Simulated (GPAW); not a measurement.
# Local fields in the dielectric function of CaS (Oldhamite), part 2 of 2

Aim: the dielectric function of CaS (Oldhamite), with and without local fields.

GPAW 26.7.0; LDA and many-body steps on it, plane waves.

So far. Step 4 (ALDA response): The static value is 5.14. Step 5 (RPA response, local-field cutoff (8×8×8 mesh, 61 bands …): The static value is 5.36.

The database entry behind the starting cell differs from later determinations by our own check (0.1 to 0.3 % short, probably kX units), so it need not match the best structure at ambient conditions.

## (6) RPA response, fewer bands (8×8×8 mesh, 13 bands, screening to 50 eV, broadening 0.2 eV)

Level of this step: linear response, RPA, on LDA, plane waves, PAW (GPAW).

The input, run.py:

```python
import json
import numpy as np
from gpaw.mpi import world
from gpaw.response.df import DielectricFunction

df = DielectricFunction('full.gpw',
    ecut=50,
    nbands=13,
    eta=0.2,
    frequencies={'type': 'nonlinear', 'domega0': 0.05, 'omega2': 10.0},
    intraband=False,
    txt='df.txt')
res = {'optical': {}, 'eels': []}
for d in 'x':
    y0, y = df.get_dielectric_function(direction=d, xc='RPA', filename=None)
    res['optical'][d] = [y0.real, y0.imag, y.real, y.imag]
res['w'] = df.get_frequencies()
for q_c in []:
    res['eels'].append(df.get_eels_spectrum(q_c=q_c, xc='RPA', filename=None))

if world.rank == 0:
    with open('result.json', 'w') as f:
        json.dump(res, f, default=lambda x: x.tolist())
```

On the command line:

```
$ mpirun -n 4 gpaw python run.py
```

Numbers of over 12 decimals in the logs are rounded to 6 here.

Output:

```text
Using integrator: PointIntegrator
NonLinearFrequencyDescriptor(from 0.000 to 47.004 eV, 320 points)
Nonperiodic BCs:  [False False False]
Using integrator: PointIntegrator
NonLinearFrequencyDescriptor(from 0.000 to 47.004 eV, 320 points)
Nonperiodic BCs:  [False False False]

Calculating chi0 body with:
    Ground state adapter containing:
    Number of spins: 1
    Number of kpoints: 512
    Number of irreducible kpoints: 29
    Number of completely occupied states: 8
    Number of partially occupied states: 8
    Occupied states memory: 0.9765625 M / cpu

[...]
Ground state adapter containing:
    Number of spins: 1
    Number of kpoints: 512
    Number of irreducible kpoints: 29
    Number of completely occupied states: 8
    Number of partially occupied states: 8
    Occupied states memory: 0.9765625 M / cpu

    Linear response parametrization:
    Number of frequency points: 320
    Planewave cutoff: 50.0
    Number of bands: 13
    Number of planewaves: 27
    Broadening (eta): 0.2
Integrating chi0 head and wings.

Symmetries of q_c:
    Direct symmetries (Uq -> q): 48
    Indirect symmetries (TUq -> q): 0
In total 48 allowed symmetries.

  [... matrices ...]
29 groups of equivalent kpoints. 94.3359375% reduction.

Integral kind: spectral function wings
```

Run time: 3.3 s. Hardware: 4 MPI ranks of Arm Neoverse V1, shared host; peak memory 0.6 GiB.

This step gave:

- ε at zero frequency: 4.589
- the same without local fields: 4.989

## (7) RPA response, scissors (8×8×8 mesh, 61 bands, screening to 50 eV, broadening 0.2 eV)

Edit run.py of step 6 so:

```diff
@@ -7,3 +7,3 @@
     ecut=50,
-    nbands=13,
+    nbands=61,
     eta=0.2,
@@ -11,2 +11,3 @@
     intraband=False,
+    eshift=1.0,
     txt='df.txt')
```

On the command line:

```
$ mpirun -n 4 gpaw python run.py
```

Output:

```text
Using integrator: PointIntegrator
NonLinearFrequencyDescriptor(from 0.000 to 96.227 eV, 387 points)
Nonperiodic BCs:  [False False False]
Using integrator: PointIntegrator
NonLinearFrequencyDescriptor(from 0.000 to 96.227 eV, 387 points)
Nonperiodic BCs:  [False False False]

Calculating chi0 body with:
    Ground state adapter containing:
    Number of spins: 1
    Number of kpoints: 512
    Number of irreducible kpoints: 29
    Number of completely occupied states: 8
    Number of partially occupied states: 8
    Occupied states memory: 0.9765625 M / cpu

[...]
Ground state adapter containing:
    Number of spins: 1
    Number of kpoints: 512
    Number of irreducible kpoints: 29
    Number of completely occupied states: 8
    Number of partially occupied states: 8
    Occupied states memory: 0.9765625 M / cpu

    Linear response parametrization:
    Number of frequency points: 387
    Planewave cutoff: 50.0
    Number of bands: 61
    Number of planewaves: 27
    Broadening (eta): 0.2
Integrating chi0 head and wings.

Symmetries of q_c:
    Direct symmetries (Uq -> q): 48
    Indirect symmetries (TUq -> q): 0
In total 48 allowed symmetries.

  [... matrices ...]
29 groups of equivalent kpoints. 94.3359375% reduction.

Integral kind: spectral function wings
```

Wall time 4.1 s (4 MPI ranks); peak memory 0.66 GiB; 16 s of CPU time.

Numbers from this step:

| Property | Result |
| --- | --- |
| ε at zero frequency | 4.456 |
| the same without local fields | 5.035 |

The static value is 4.46.

RPA, broadening 0.2 eV. ε₂ against photon energy; read off at these points:

| photon energy (eV) | xx, no local fields | xx, local fields |
| --- | --- | --- |
| 0.0 | 0 | 0 |
| 1.0 | 0.0385 | 0.0312 |
| 2.0 | 0.0954 | 0.0766 |
| 3.0 | 0.233 | 0.183 |
| 4.0 | 1.66 | 1.26 |
| 5.0 | 4.72 | 3.55 |
| 6.0 | 6.21 | 5.15 |
| 6.4 | 7.41 | 6.23 |
| 7.0 | 7.11 | 6.09 |
| 7.6 | 7.51 | 6.40 |
| 8.0 | 6.56 | 5.81 |
| 9.0 | 5.01 | 4.66 |
| 10.0 | 2.74 | 2.75 |
| 11.0 | 1.77 | 1.56 |
| 12.0 | 1.88 | 1.31 |
| 12.8 | 2.28 | 1.82 |
| 13.0 | 2.04 | 1.93 |
| 14.0 | 1.07 | 1.02 |
| 15.0 | 0.913 | 0.810 |
| 16.0 | 0.580 | 0.629 |
| 17.0 | 0.485 | 0.665 |
| 18.0 | 0.431 | 0.784 |
| 19.0 | 0.241 | 0.576 |
| 20.0 | 0.182 | 0.436 |
| 21.0 | 0.140 | 0.397 |
| 22.0 | 0.130 | 0.282 |
| 23.0 | 0.117 | 0.333 |
| 24.0 | 0.341 | 0.295 |
| 25.0 | 0.717 | 0.263 |
| 26.0 | 1.29 | 0.342 |
| 27.0 | 2.37 | 0.398 |
| 27.2 | 2.57 | 0.413 |
| 28.0 | 1.26 | 0.489 |
| 29.0 | 0.559 | 0.567 |
| 30.0 | 0.304 | 0.537 |
| 31.0 | 0.315 | 0.369 |
| 32.0 | 0.273 | 0.341 |
| 33.0 | 0.0961 | 0.579 |
| 34.0 | 0.110 | 0.405 |
| 35.0 | 0.0608 | 0.456 |
| 36.0 | 0.0594 | 0.353 |
| 37.0 | 0.0534 | 0.319 |
| 38.0 | 0.0508 | 0.198 |
| 39.0 | 0.0670 | 0.239 |

## (8) RPA response, unknown integration mode (8×8×8 mesh, 61 bands, screening to 30 eV, broadening 0.2 eV)

Edit run.py of step 7 so:

```diff
@@ -6,3 +6,3 @@
 df = DielectricFunction('full.gpw',
-    ecut=50,
+    ecut=30,
     nbands=61,
@@ -11,3 +11,3 @@
     intraband=False,
-    eshift=1.0,
+    integrationmode='gaussian',
     txt='df.txt')
```

On the command line:

```
$ mpirun -n 4 gpaw python run.py
```

Output:

```text

--- the script ended with ---
ValueError: Integration mode "gaussian" not implemented.
```

It took 12 s on 4 MPI ranks; peak memory 0.63 GiB.

The run stopped with an error after 12 s.

The program's words: ValueError: Integration mode "gaussian" not implemented.

The fault put into this input: unknown integration mode.

## (9) The runs together

Times are wall times on 4 MPI ranks of Arm Neoverse V1, shared host, good to a factor of about two.

| run | ε(0) | without local fields | time |
| --- | --- | --- | --- |
| RPA response | 4.99 | 5.72 | 11 s |
| ALDA response | 5.14 | 5.72 | 5.6 s |
| RPA response, local-field cutoff (8×8×8 mesh, 61 bands, screening to 15 eV, broadening 0.2 eV) | 5.36 | 5.72 | 4.8 s |
| RPA response, fewer bands (8×8×8 mesh, 13 bands, screening to 50 eV, broadening 0.2 eV) | 4.59 | 4.99 | 3.3 s |
| RPA response, scissors (8×8×8 mesh, 61 bands, screening to 50 eV, broadening 0.2 eV) | 4.46 | 5.04 | 4.1 s |

## (10) What came out

```json
{"RPA response": "ε(0) 4.99", "ALDA response": "ε(0) 5.14", "RPA response, local-field cutoff (8×8×8 mesh, 61 bands, screening to 15 eV, broadening 0.2 eV)": "ε(0) 5.36", "RPA response, fewer bands (8×8×8 mesh, 13 bands, screening to 50 eV, broadening 0.2 eV)": "ε(0) 4.59", "RPA response, scissors (8×8×8 mesh, 61 bands, screening to 50 eV, broadening 0.2 eV)": "ε(0) 4.46"}
```

In the optical limit the electronic ε(0) is 4.99, against 5.72 without local fields. ALDA response: ε(0) = 5.14. RPA response, local-field cutoff (8×8×8 mesh, 61 bands, screening to 15 eV, broadening 0.2 eV): ε(0) = 5.36. RPA response, fewer bands (8×8×8 mesh, 13 bands, screening to 50 eV, broadening 0.2 eV): ε(0) = 4.59. RPA response, scissors (8×8×8 mesh, 61 bands, screening to 50 eV, broadening 0.2 eV): ε(0) = 4.46. ε(0) converges slowly with a Γ-centred mesh, and this one is not shown settled. Unless a shift is named, the levels are those of the density functional, and only a kernel with a long-range part can bind an exciton.

[Paths, hosts, dates, memory and timing lines, banners, echoed tables and standing remarks are left out of the program output.]

[Logs are printed without paths, hosts, clocks, repeated set-up lines and the standing remarks that a program may print on its own settings, such as how far it seeks lower states.]

[Runs of the session that timed out or met a known fault of the program may be left out.]

[Hosts, paths, dates, database ids (printed as entryN), source tags and the programs' standing remarks are cut or masked in the printed files.]
